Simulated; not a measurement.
# The vacancy V_P in BP (F-43m) at charge −1

How does the lattice of BP (F-43m) respond to V_P at charge −1, and which states lie at the filling edge? The model is a cell of 54 host atoms with 1 P taken out.

Program: an electronic-structure code. Level of theory: plane-wave PAW DFT, r2SCAN; relaxation and single points of a defect supercell at fixed charge in a uniform background. Results are calculated unless marked as measured.

**1. The starting structure**

The cell holds 53 atoms: 27 B and 26 P. Its edges and angles: a = 9.623 Å, b = 9.623 Å, c = 9.623 Å, α = 60.0°, β = 60.0°, γ = 60.0°. It derives from BP (space group F-43m). Nearest the centre at fractional (0.250, 0.583, 0.583): B34 at 1.96 Å, B16 at 1.96 Å, B28 at 1.96 Å, B32 at 1.96 Å, P15 at 3.21 Å, P21 at 3.21 Å, P6 at 3.21 Å, P13 at 3.21 Å. The cell carries charge −1.

Coordinates:

```xyz
53
Lattice="0.0000 6.8048 6.8048 6.8048 0.0000 6.8048 6.8048 6.8048 0.0000" Properties=species:S:1:pos:R:3 pbc="T T T"
B     0.0000    0.0000    0.0000
P     3.4024    3.4024    3.4024
B     2.2683    2.2683    0.0000
P     5.6707    5.6707    3.4024
B     4.5365    4.5365    0.0000
P     7.9389    7.9389    3.4024
B     2.2683    0.0000    2.2683
P     5.6707    3.4024    5.6707
B     4.5365    2.2683    2.2683
B     6.8048    4.5365    2.2683
P    10.2072    7.9389    5.6707
B     4.5365    0.0000    4.5365
P     7.9389    3.4024    7.9389
B     6.8048    2.2683    4.5365
P    10.2072    5.6707    7.9389
B     9.0731    4.5365    4.5365
P    12.4755    7.9389    7.9389
B     0.0000    2.2683    2.2683
P     3.4024    5.6707    5.6707
B     2.2683    4.5365    2.2683
P     5.6707    7.9389    5.6707
B     4.5365    6.8048    2.2683
P     7.9389   10.2072    5.6707
B     2.2683    2.2683    4.5365
P     5.6707    5.6707    7.9389
B     4.5365    4.5365    4.5365
P     7.9389    7.9389    7.9389
B     6.8048    6.8048    4.5365
P    10.2072   10.2072    7.9389
B     4.5365    2.2683    6.8048
P     7.9389    5.6707   10.2072
B     6.8048    4.5365    6.8048
P    10.2072    7.9389   10.2072
B     9.0731    6.8048    6.8048
P    12.4755   10.2072   10.2072
B     0.0000    4.5365    4.5365
P     3.4024    7.9389    7.9389
B     2.2683    6.8048    4.5365
P     5.6707   10.2072    7.9389
B     4.5365    9.0731    4.5365
P     7.9389   12.4755    7.9389
B     2.2683    4.5365    6.8048
P     5.6707    7.9389   10.2072
B     4.5365    6.8048    6.8048
P     7.9389   10.2072   10.2072
B     6.8048    9.0731    6.8048
P    10.2072   12.4755   10.2072
B     4.5365    4.5365    9.0731
P     7.9389    7.9389   12.4755
B     6.8048    6.8048    9.0731
P    10.2072   10.2072   12.4755
B     9.0731    9.0731    9.0731
P    12.4755   12.4755   12.4755
```

Screening for the image-charge correction: ε∞ = 9.31, ε0 = 9.42, computed on the host (DFPT, PBEsol, on the r2SCAN cell), and a cell off the functional's own equilibrium shifts the ionic part.

The cell's shortest repeat is 9.6 Å.

The total moment is held at 2 μB.

**2. Relaxing the atoms, r2SCAN**

Random displacements of about 0.05 Å break the site symmetry at the start, so that the relaxation can reach a distorted minimum if there is one. Forces are taken on a 2×2×2 shifted mesh. The cell holds 1 electron more than the neutral one, with a uniform background that keeps it neutral on the whole. The moment is locked at 2 μB to get this spin state; other moments, where tried, are runs of their own.

Input file qm1_M2.relax/input.yaml:

```yaml
crystal:
  lattice:
    - [0.0, 2.26826757, 2.26826757]
    - [2.26826757, 0.0, 2.26826757]
    - [2.26826757, 2.26826757, 0.0]
  atoms:
    - { symbol: B, position: [0.0, 0.0, 0.0] }
    - { symbol: P, position: [0.75, 0.75, 0.75] }
  supercell: [3, 3, 3]
  defects: [{ vacancy: 9 }]
total_charge: -1
basis:
  ecutwfc: 500
  xc_grid: 2
hamiltonian:
  xc: r2scan
kpoints:
  mp_grid: { grid: [2, 2, 2], shift: [0.5, 0.5, 0.5] }
magnetization:
  spin_polarized: true
  initial_magnetization: 2
  spin_locking: { lock_magnetization: hard }
scf:
  occupations: { method: fixed }
  max_iter: 60
output:
  forces: true
  charged_corrections: { epsilon: 9.31, static_epsilon: 9.42 }
relax:
  f_tol: 0.02
  max_steps: 80
  random_displacement: { amplitude: 0.05, seed: 3618 }
checkpoint:
  write: "../qm1_M2.relax.run"
  compress: false
  write_wavefunctions: true
  write_every: 100000
```

Started as:

```
dft run input.yaml --threads 4 --pin off --max-ram 7536MiB --backend cpu --events-out ev --progress --plain --runs-dir out
```

Numbers of over 12 decimals in the logs are rounded to 6 here.

What it wrote:

```text
[... repeated set-up lines and file paths are left out, and long positions are rounded to six places ...]
Warning: This run holds its total moment fixed (magnetization.spin_locking.lock_magnetization: hard) and mixes its density by anderson or broyden (scf.mixing.algorithm, typed or taken by auto). [...]
Engine: dft, aarch64-unknown-linux-gnu
Pseudopotentials: kind: paw
Pseudopotential: B, paw, valence charge 3, recommended cutoff 500 eV (meta_gga), B.paw
Pseudopotential: P, paw, valence charge 5, recommended cutoff 500 eV (meta_gga), P.paw
Functional definition: r2SCAN
  parameter k0 = 0.174
  parameter k1 = 0.065
  parameter a1 = 4.9479
  exchange = r2scan_x(k0 = k0, k1 = k1, a1 = a1)
  correlation = r2scan_c
Crystal: 53 atoms, lattice volume = 630.197 Å³
Basis set: ecut = 500 eV, 16049 PW (Γ), exchange–correlation on 144×144×144 points (8 copies of the dense FFT grid, shifted against one another)
Bands: 160, of which v1, the nominal top of the filled ones, is band 106 counted from 1 (105 counted from 0)
Symmetry: 1 space group operations
k-points: 4 of 8 (time reversal used)
Non-local potential: B, projectors of the file, l = 0: 2, l = 1: 2, l = 2: 1
Non-local potential: P, projectors of the file, l = 0: 2, l = 1: 2, l = 2: 2
PAW form: soft (Blöchl's): semilocal exchange-correlation on the pseudo side does not see the compensation charge
PAW frozen core: B, regenerated for the run's functional (the file was generated under x = pbe(κ = 0.804, μ = 0.219515), c = pbe(β = 0.066725))
PAW frozen core: P, regenerated for the run's functional (the file was generated under x = pbe(κ = 0.804, μ = 0.219515), c = pbe(β = 0.066725))
PAW one-centre angular grid: B, 302 points (default); XC on 160 Gauss nodes
PAW one-centre angular grid: P, 302 points (default); XC on 160 Gauss nodes
Initial density: superposition of atomic densities (chi_scale 0.1, normalization cell)
Starting moments: Σ|m| = 2 μB on 53 of 53 sites
Initial wavefunctions: pseudopotential atomic-orbital guess
Functional: x = r2scan, c = r2scan; τ floored in thin density (d = 2e-4 eV/Å³)
SCF iter   1: F=—  HF=-23982.816451 eV  |F-HF|=—  |Δ(HF+E_count)|=         —  Δρ=4.22e-2 (↑4.22e-2 ↓4.19e-2)  dr2=4.54e1  dr2_τ=1.33e0  dr2_m=1.48e-1  M=2.000 μB ∫|m|=2.004 μB  β_m=1.20  ethr=3.10e-3  ⟨swp⟩=5.0  Hψ=4552  notcnv=0  defer=406
preconditioner: auto → Resta (q_TF=auto, 2.275 Å⁻¹)  ε∞=4.5  [insulator: Δε(μ)=0.058 eV  Ē_g=11.509 eV  n_scr=136 (ndim 8)  ℏωp=21.5 eV  f_vac=0.000  ε∞_Penn≈4.5]
spin=Collinear: Resta preconditioning applied to the charge; magnetization (m = ρ↑ − ρ↓) channel mixes plain (no charge-response kernel on spin).
SCF iter   2: F=—  HF=-23977.082982 eV  |F-HF|=—  |Δ(HF+E_count)|=    5.73e0  Δρ=2.90e-2 (↑2.90e-2 ↓2.89e-2)  dr2=2.07e1  dr2_τ=3.71e-2  dr2_m=9.55e-3  M=2.000 μB ∫|m|=2.185 μB  β_m=1.20  ethr=3.10e-3  ⟨swp⟩=2.4  Hψ=2020  notcnv=0  defer=411  κ⁻¹=1.0e0(r=1)
SCF iter   3: F=—  HF=-23973.845565 eV  |F-HF|=—  |Δ(HF+E_count)|=    3.24e0  Δρ=1.01e-2 (↑1.01e-2 ↓1.00e-2)  dr2=2.23e0  dr2_τ=9.60e-3  dr2_m=1.18e-2  M=2.000 μB ∫|m|=2.328 μB  β_m=1.20  ethr=3.10e-3  ⟨swp⟩=2.4  Hψ=2472  notcnv=0  defer=412  κ⁻¹=5.9e-2(r=2)
SCF iter   4: F=—  HF=-23973.874550 eV  |F-HF|=—  |Δ(HF+E_count)|=   2.90e-2  Δρ=5.08e-3 (↑5.08e-3 ↓4.96e-3)  dr2=6.33e-1  dr2_τ=1.76e-3  dr2_m=1.30e-3  M=2.000 μB ∫|m|=2.275 μB  β_m=1.20  ethr=1.05e-3  ⟨swp⟩=3.4  Hψ=1642  notcnv=0  defer=414  κ⁻¹=7.8e-3(r=3)
SCF iter   5: F=—  HF=-23973.843444 eV  |F-HF|=—  |Δ(HF+E_count)|=   3.11e-2  Δρ=1.39e-3 (↑1.39e-3 ↓1.21e-3)  dr2=2.93e-2  dr2_τ=5.20e-4  dr2_m=3.39e-3  M=2.000 μB ∫|m|=2.276 μB  β_m=1.20  ethr=2.99e-4  ⟨swp⟩=3.4  Hψ=1934  notcnv=0  defer=416  κ⁻¹=7.1e-4(r=4)
SCF iter   6: F=—  HF=-23973.863788 eV  |F-HF|=—  |Δ(HF+E_count)|=   2.03e-2  Δρ=1.01e-3 (↑1.01e-3 ↓7.73e-4)  dr2=1.52e-2  dr2_τ=2.77e-4  dr2_m=7.32e-4  M=2.000 μB ∫|m|=2.354 μB  β_m=1.20  ethr=1.38e-5  ⟨swp⟩=3.5  Hψ=1941  notcnv=0  defer=416  κ⁻¹=1.6e-4(r=5)
SCF iter   7: F=—  HF=-23973.872232 eV  |F-HF|=—  |Δ(HF+E_count)|=   8.44e-3  Δρ=5.59e-4 (↑5.59e-4 ↓4.45e-4)  dr2=4.13e-3  dr2_τ=5.48e-5  dr2_m=3.66e-4  M=2.000 μB ∫|m|=2.517 μB  β_m=1.20  ethr=7.16e-6  ⟨swp⟩=4.0  Hψ=1803  notcnv=0  defer=416  κ⁻¹=5.5e-5(r=6)
SCF iter   8: F=—  HF=-23973.877858 eV  |F-HF|=—  |Δ(HF+E_count)|=   5.63e-3  Δρ=2.95e-4 (↑2.95e-4 ↓2.29e-4)  dr2=1.20e-3  dr2_τ=9.50e-6  dr2_m=1.42e-4  M=2.000 μB ∫|m|=2.658 μB  β_m=1.20  ethr=1.95e-6  ⟨swp⟩=4.0  Hψ=2195  notcnv=0  defer=416  κ⁻¹=1.6e-5(r=7)
SCF iter   9: F=—  HF=-23973.880292 eV  |F-HF|=—  |Δ(HF+E_count)|=   2.43e-3  Δρ=2.04e-4 (↑2.04e-4 ↓1.30e-4)  dr2=4.92e-4  dr2_τ=4.54e-6  dr2_m=6.57e-5  M=2.000 μB ∫|m|=2.736 μB  β_m=1.20  ethr=5.66e-7  ⟨swp⟩=3.9  Hψ=1819  notcnv=0  defer=416  κ⁻¹=4.3e-6(r=8)
SCF iter  10: F=—  HF=-23973.881737 eV  |F-HF|=—  |Δ(HF+E_count)|=   1.45e-3  Δρ=1.08e-4 (↑1.08e-4 ↓8.42e-5)  dr2=2.06e-4  dr2_τ=1.55e-6  dr2_m=1.22e-5  M=2.000 μB ∫|m|=2.821 μB  β_m=1.20  ethr=2.32e-7  ⟨swp⟩=3.9  Hψ=2320  notcnv=0  defer=416  κ⁻¹=2.5e-6(r=8)
SCF iter  11: F=—  HF=-23973.882038 eV  |F-HF|=—  |Δ(HF+E_count)|=   3.01e-4  Δρ=4.77e-5 (↑4.77e-5 ↓4.59e-5)  dr2=5.83e-5  dr2_τ=2.39e-7  dr2_m=9.94e-7  M=2.000 μB ∫|m|=2.860 μB  β_m=1.20  ethr=9.70e-8  ⟨swp⟩=3.5  Hψ=1944  notcnv=0  defer=416  κ⁻¹=1.1e-5(r=8)
SCF iter  12: F=—  HF=-23973.882070 eV  |F-HF|=—  |Δ(HF+E_count)|=   3.24e-5  Δρ=2.72e-5 (↑2.72e-5 ↓2.41e-5)  dr2=1.67e-5  dr2_τ=1.05e-7  dr2_m=5.86e-7  M=2.000 μB ∫|m|=2.874 μB  β_m=1.20  ethr=2.75e-8  ⟨swp⟩=3.4  Hψ=1832  notcnv=0  defer=416  κ⁻¹=1.2e-5(r=8)
SCF iter  13: F=-23973.882087 eV  HF=-23973.882085 eV  |F-HF|=1.98e-6  |Δ(HF+E_count)|=   1.43e-5  Δρ=1.37e-5 (↑1.37e-5 ↓1.33e-5)  dr2=3.71e-6  dr2_τ=6.58e-8  dr2_m=1.14e-7  M=2.000 μB ∫|m|=2.869 μB  ethr=4.72e-9  ⟨swp⟩=5.5  Hψ=3601  notcnv=0
SCF 1 converged in 13 iterations: F = -23973.882087 eV  dr2 = 3.71e-6
  greatest PAW one-centre occupation: 0.776 electrons in one spin orbital (limit 2), on the P atom at site 46 (counted from 0), in its partial waves of l = 0
relax step   1: F+E_penalty+E_count = -23973.88208673 eV  Δ(F+E_penalty+E_count) = +0.000e0 eV  max|allowed force component| = 1.970e0 eV/Å  Δτ_max = 0.0000 Å  (13 SCF iters, dr2 threshold 1.00e-5 eV, accepted)
[... the SCF cycles and remarks between the steps are left out from here to the last step ...]
relax step   2: F+E_penalty+E_count = -23975.13477805 eV  Δ(F+E_penalty+E_count) = -1.253e0 eV  max|allowed force component| = 8.643e-1 eV/Å  Δτ_max = 0.0676 Å  (7 SCF iters, dr2 threshold 1.00e-4 eV, accepted)
relax step   3: F+E_penalty+E_count = -23975.53308721 eV  Δ(F+E_penalty+E_count) = -3.983e-1 eV  max|allowed force component| = 1.300e-1 eV/Å  Δτ_max = 0.1007 Å  (7 SCF iters, dr2 threshold 4.67e-5 eV, accepted)
relax step   4: F+E_penalty+E_count = -23975.52927783 eV  Δ(F+E_penalty+E_count) = +3.809e-3 eV  max|allowed force component| = 2.190e-1 eV/Å  Δτ_max = 0.0401 Å  (8 SCF iters, dr2 threshold 1.06e-6 eV, rejected (line search))
relax step   5: F+E_penalty+E_count = -23975.53693979 eV  Δ(F+E_penalty+E_count) = -3.853e-3 eV  max|allowed force component| = 4.651e-3 eV/Å  Δτ_max = 0.0171 Å  (9 SCF iters, accepted)
SCF iter   1: F=—  HF=-23975.536947 eV  |F-HF|=—  |Δ(HF+E_count)|=         —  Δρ=1.71e-5 (↑1.71e-5 ↓1.59e-5)  dr2=5.58e-6  dr2_τ=6.71e-7  dr2_m=2.98e-7  M=2.000 μB ∫|m|=3.101 μB  β_m=1.20  ethr=3.25e-8  ⟨swp⟩=4.9  Hψ=2539  notcnv=0  defer=416
SCF iter   2: F=—  HF=-23975.536950 eV  |F-HF|=—  |Δ(HF+E_count)|=   2.55e-6  Δρ=1.09e-5 (↑1.09e-5 ↓1.07e-5)  dr2=2.71e-6  dr2_τ=6.77e-9  dr2_m=8.06e-9  M=2.000 μB ∫|m|=3.101 μB  β_m=1.20  ethr=2.63e-9  ⟨swp⟩=2.9  Hψ=1936  notcnv=0  defer=416  κ⁻¹=1.0e0(r=1)
SCF iter   3: F=—  HF=-23975.536949 eV  |F-HF|=—  |Δ(HF+E_count)|=   4.12e-7  Δρ=5.56e-6 (↑5.48e-6 ↓5.56e-6)  dr2=6.28e-7  dr2_τ=1.75e-9  dr2_m=3.14e-9  M=2.000 μB ∫|m|=3.101 μB  β_m=1.20  ethr=1.28e-9  ⟨swp⟩=2.5  Hψ=1571  notcnv=0  defer=416  κ⁻¹=2.2e-1(r=2)
SCF iter   4: F=—  HF=-23975.536949 eV  |F-HF|=—  |Δ(HF+E_count)|=   2.99e-8  Δρ=1.74e-6 (↑1.67e-6 ↓1.74e-6)  dr2=7.18e-8  dr2_τ=2.41e-10  dr2_m=1.30e-9  M=2.000 μB ∫|m|=3.101 μB  β_m=1.20  ethr=4.72e-11  ⟨swp⟩=3.0  Hψ=4380  notcnv=0  κ⁻¹=1.3e-2(r=3)
SCF iter   5: F=-23975.536949 eV  HF=-23975.536949 eV  |F-HF|=4.29e-10  |Δ(HF+E_count)|=   1.08e-8  Δρ=8.06e-7 (↑8.06e-7 ↓7.99e-7)  dr2=1.44e-8  dr2_τ=6.71e-11  dr2_m=2.38e-10  M=2.000 μB ∫|m|=3.101 μB  ethr=3.39e-11  ⟨swp⟩=4.9  Hψ=3033  notcnv=0
SCF 6 converged in 5 iterations: F = -23975.536949 eV  dr2 = 1.44e-8
relax step   6: F+E_penalty+E_count = -23975.53694913 eV  Δ(F+E_penalty+E_count) = -9.337e-6 eV  max|allowed force component| = 1.926e-3 eV/Å  Δτ_max = 0.0007 Å  (5 SCF iters, accepted)
NSCF: frozen V_eff on 4 k-points
the band table was solved once a step of the walk had ended and its energy, with any forces and stress, was formed, with the checks that follow a solve (7591 applications of the Hamiltonian). They found nothing against the state; [...]
iter 1 solved again at ethr=6.81e-12 eV; its pass at ethr=3.10e-3 eV (dr2=1.44e-8 eV) is discarded
SCF iter   1: F=—  HF=-23975.536949 eV  |F-HF|=—  |Δ(HF+E_count)|=         —  Δρ=8.06e-7 (↑8.06e-7 ↓8.00e-7)  dr2=1.44e-8  dr2_τ=6.72e-11  dr2_m=2.39e-10  M=2.000 μB ∫|m|=3.101 μB  β_m=1.20  ethr=6.81e-12  ⟨swp⟩=1.0  Hψ=3552  notcnv=0
SCF iter   2: F=-23975.536949 eV  HF=-23975.536949 eV  |F-HF|=1.06e-9  |Δ(HF+E_count)|=   2.07e-9  Δρ=5.99e-7 (↑5.94e-7 ↓5.99e-7)  dr2=7.64e-9  dr2_τ=1.93e-11  dr2_m=1.53e-11  M=2.000 μB ∫|m|=3.101 μB  ethr=6.80e-12  ⟨swp⟩=3.0  Hψ=2183  notcnv=0
SCF 7 converged in 2 iterations: F = -23975.536949 eV  dr2 = 7.64e-9
NSCF: frozen V_eff on 4 k-points
the band table was solved once a step of the walk had ended and its energy, with any forces and stress, was formed, with the checks that follow a solve (4717 applications of the Hamiltonian). They found nothing against the state; [...]
SCF converged after 2 iterations
Stability not checked: this state was not tested for a lower state beside it, because the mixer in use, unlike msr1, does not test its closes by its own steps (another_mixer; see scf.mixing.algorithm and scf.lower_state_search)
Magnetization: 2.0000 μB (107.0000 up, 105.0000 down)
Absolute magnetization: 3.1106 μB (∫|ρ↑−ρ↓|, with the PAW one-centre terms)
Spin contamination: 0.2986 ħ² per cell (⟨S²⟩ above its minimum at these occupations)
Per-site moments (μB) at R_I (Å): [(0.00218726, 0.810907), (-0.00199721, 0.810841), (0.00321172, 0.808960), [... 50 left out ...]
Free energy (F): -23975.536949 eV
Harris-Foulkes:  -23975.536949 eV  (|F-HF|=1.06e-9)
Internal energy: -23975.536949 eV  (E = F + TS)
E sigma→0 (E₀):  -23975.536949 eV
Fermi energy:    10.087086 (↑ 10.114275, ↓ 8.783065) eV
--- Per-component energies (eV) ---
  E_band       = 442.130320
  E_kinetic    = 3217.162915
  E_local      = -1999.620505  (includes V_loc(G=0)·N_el)
  E_nonlocal   = 1163.414211
  E_hartree    = 535.824948
  E_xc         = -2406.454040
  E_vxc        = -2862.080799  (∫ρ·V_xc dr)
  E_paw        = -17132.303032  (= ΣΔE_a)
  E_vpaw       = -279.244494  (= ΣTr[D̂ρ^β])
  E_aug_tail   = -0.000027  (compensation charges beyond the density's cutoff)
  E_vtau       = 130.849131  (kinetic-family band-sum trace: ∫τ·v_τ [+ j·A + Jᵃ·Aᵃ] dr)
  E_ewald      = -7350.701586
  E_core_change = -2.859832  (= ΣΔE_core)
  E_smearing   = -0.000000  (= −TS)
  E_closure    = 0.000000  (closes the sum)
  E_deformation_potential = -15.871340  (in the stress; not in F)
  Σ components = -23975.536949   (vs F -23975.536949, Δ=0.00e0)
--- Forces (eV/Å), atoms counted from 1 ---
  atom   1  B     -0.00029401    -0.00010552     0.00029279
  atom   2  P     -0.00052311     0.00005690     0.00054906
  [... 3 atoms left out ...]
  atom   6  P     -0.00031798     0.00044001    -0.00037792
  [... 4 atoms left out ...]
  atom  11  P      0.00002810     0.00017580     0.00044623
  [... 1 atom left out ...]
  atom  13  P     -0.00021511     0.00033990     0.00004764
  [... 1 atom left out ...]
  atom  15  P      0.00018063     0.00053796     0.00064222
  atom  16  B     -0.00061911     0.00192196     0.00045193
  [... 10 atoms left out ...]
  atom  27  P      0.00023987    -0.00044796    -0.00028709
  atom  28  B      0.00093404    -0.00159755    -0.00047614
  [... 3 atoms left out ...]
  atom  32  B     -0.00118129    -0.00087986     0.00180339
  [... 1 atom left out ...]
  atom  34  B      0.00070932    -0.00031156    -0.00000683
  [... 16 atoms left out ...]
  atom  51  P      0.00077515     0.00014743     0.00030864
  [... 2 atoms left out ...]
  max |Σ_I F_I| component: 5.01e-3 eV/Å
--- Charged-cell corrections in eV (Makov–Payne, q = -1.000 e, ε = 9.420) ---
  F (periodic)     = -23975.536949  (uncorrected; the corrections below are reported, never added to it)
  E_corr1          = +0.257485  (monopole, q²α_M/2εL)
  F Makov-Payne    = -23975.279464  (F + E_corr1; no measured alignment; for a localised charge, not one spread in a band: unchecked)
  no potential alignment in this run, which stands beside a crystal: run the host's input off dft write-host-input, and read the two finished runs by dft place-levels (neither reads a slab, a wire or a sheet, whose cell leaves a vacuum)
--- Band table (eV; the first three rows and the last of 8) ---
  k-point 0 ↑: bands = ["-7.2544", "-6.2346", "-5.6182", "-5.6080", [... 152 left out ...] "15.4444", "15.4626", "15.6575", "15.7475"]
  k-point 1 ↑: bands = ["-6.9227", "-6.5658", "-6.2275", "-5.9254", [... 152 left out ...] "15.2605", "15.2884", "15.4639", "15.5234"]
  [... further k-points left out ...]
--- Relaxed structure (6 steps of the walk, 5 accepted, 0 SCFs on fresh bases) ---
  F+E_penalty+E_count = -23975.53694913 eV   max|allowed force component| = 1.926e-3 eV/Å
  atoms:
    - { symbol: B, position: [-1.2147661986540567e-5, -0.001266, 0.001122] }
    - { symbol: P, position: [0.249698, 0.248838, 0.251236] }
    [... 3 atoms left out ...]
    - { symbol: P, position: [0.250122, 0.249892, 0.915823] }
    [... 4 atoms left out ...]
    - { symbol: P, position: [0.250259, 0.582772, 0.915642] }
    [... 1 atom left out ...]
    - { symbol: P, position: [0.250110, 0.913424, 0.252295] }
    [... 1 atom left out ...]
    - { symbol: P, position: [0.250261, 0.913239, 0.585168] }
    - { symbol: B, position: [-0.009152, 0.668435, 0.670812] }
    [... 10 atoms left out ...]
    - { symbol: P, position: [0.579686, 0.582477, 0.584871] }
    - { symbol: B, position: [0.337574, 0.313930, 0.674833] }
    [... 3 atoms left out ...]
    - { symbol: B, position: [0.337502, 0.672421, 0.316410] }
    [... 1 atom left out ...]
    - { symbol: B, position: [0.337478, 0.672326, 0.674732] }
    [... 16 atoms left out ...]
    - { symbol: P, position: [0.920637, 0.912367, 0.583909] }
    [... 2 atoms left out ...]
```

The job ended after 4.9 min (4 threads of Arm Neoverse V2, shared host; peak memory 3.5 GiB; 19 min of CPU time).

Relaxation path:

```csv
step,energy less that of the first step (eV),largest force component (eV/Å)
1,0.0000,1.9701
2,-1.2527,0.8643
3,-1.6510,0.1300
4,-1.6472,0.2190
5,-1.6549,0.0047
6,-1.6549,0.0019
```

Relaxation step 4 was tried and not accepted.

The atoms that moved most (Å, from the sites as typed, ahead of the random displacement, the mean shift of all atoms taken out):

```csv
atom,dx,dy,dz,length
B28,-0.076,0.077,-0.094,0.143
B34,0.094,0.076,0.076,0.143
B32,-0.075,-0.094,0.077,0.143
B16,0.041,-0.041,-0.041,0.071
P45,-0.008,0.024,0.024,0.035
P51,-0.025,0.024,0.007,0.035
P47,-0.024,0.007,0.024,0.035
P27,0.005,-0.022,-0.022,0.031
```

The largest force component ends at 0.0019 eV/Å, within the tolerance of 0.02 eV/Å. The energy fell by 1.65 eV, counted from the randomly displaced start.

Neighbours of the ideal centre at the end:

```csv
atom,distance (Å)
B16,2.036
B32,2.097
B34,2.105
B28,2.117
P51,3.168
P25,3.175
P45,3.175
P27,3.176
P47,3.180
P13,3.181
P15,3.185
P21,3.186
P8,3.187
P11,3.197
P4,3.199
P6,3.204
```

(Continued in part 2 of 2.)

[Logs are printed without paths, hosts, clocks, repeated set-up lines and the standing remarks that a program may print on its own settings, such as how far it seeks lower states.]

[Hosts, paths, dates, database ids (printed as entryN), source tags and the programs' standing remarks are cut or masked in the printed files.]

[A defect's name tells the site on which it was built; relaxed atoms can leave that site.]

[For some hosts the program warned that the k-mesh of the response run may be too coarse for force constants and the static dielectric constant; such warnings are not shown here.]
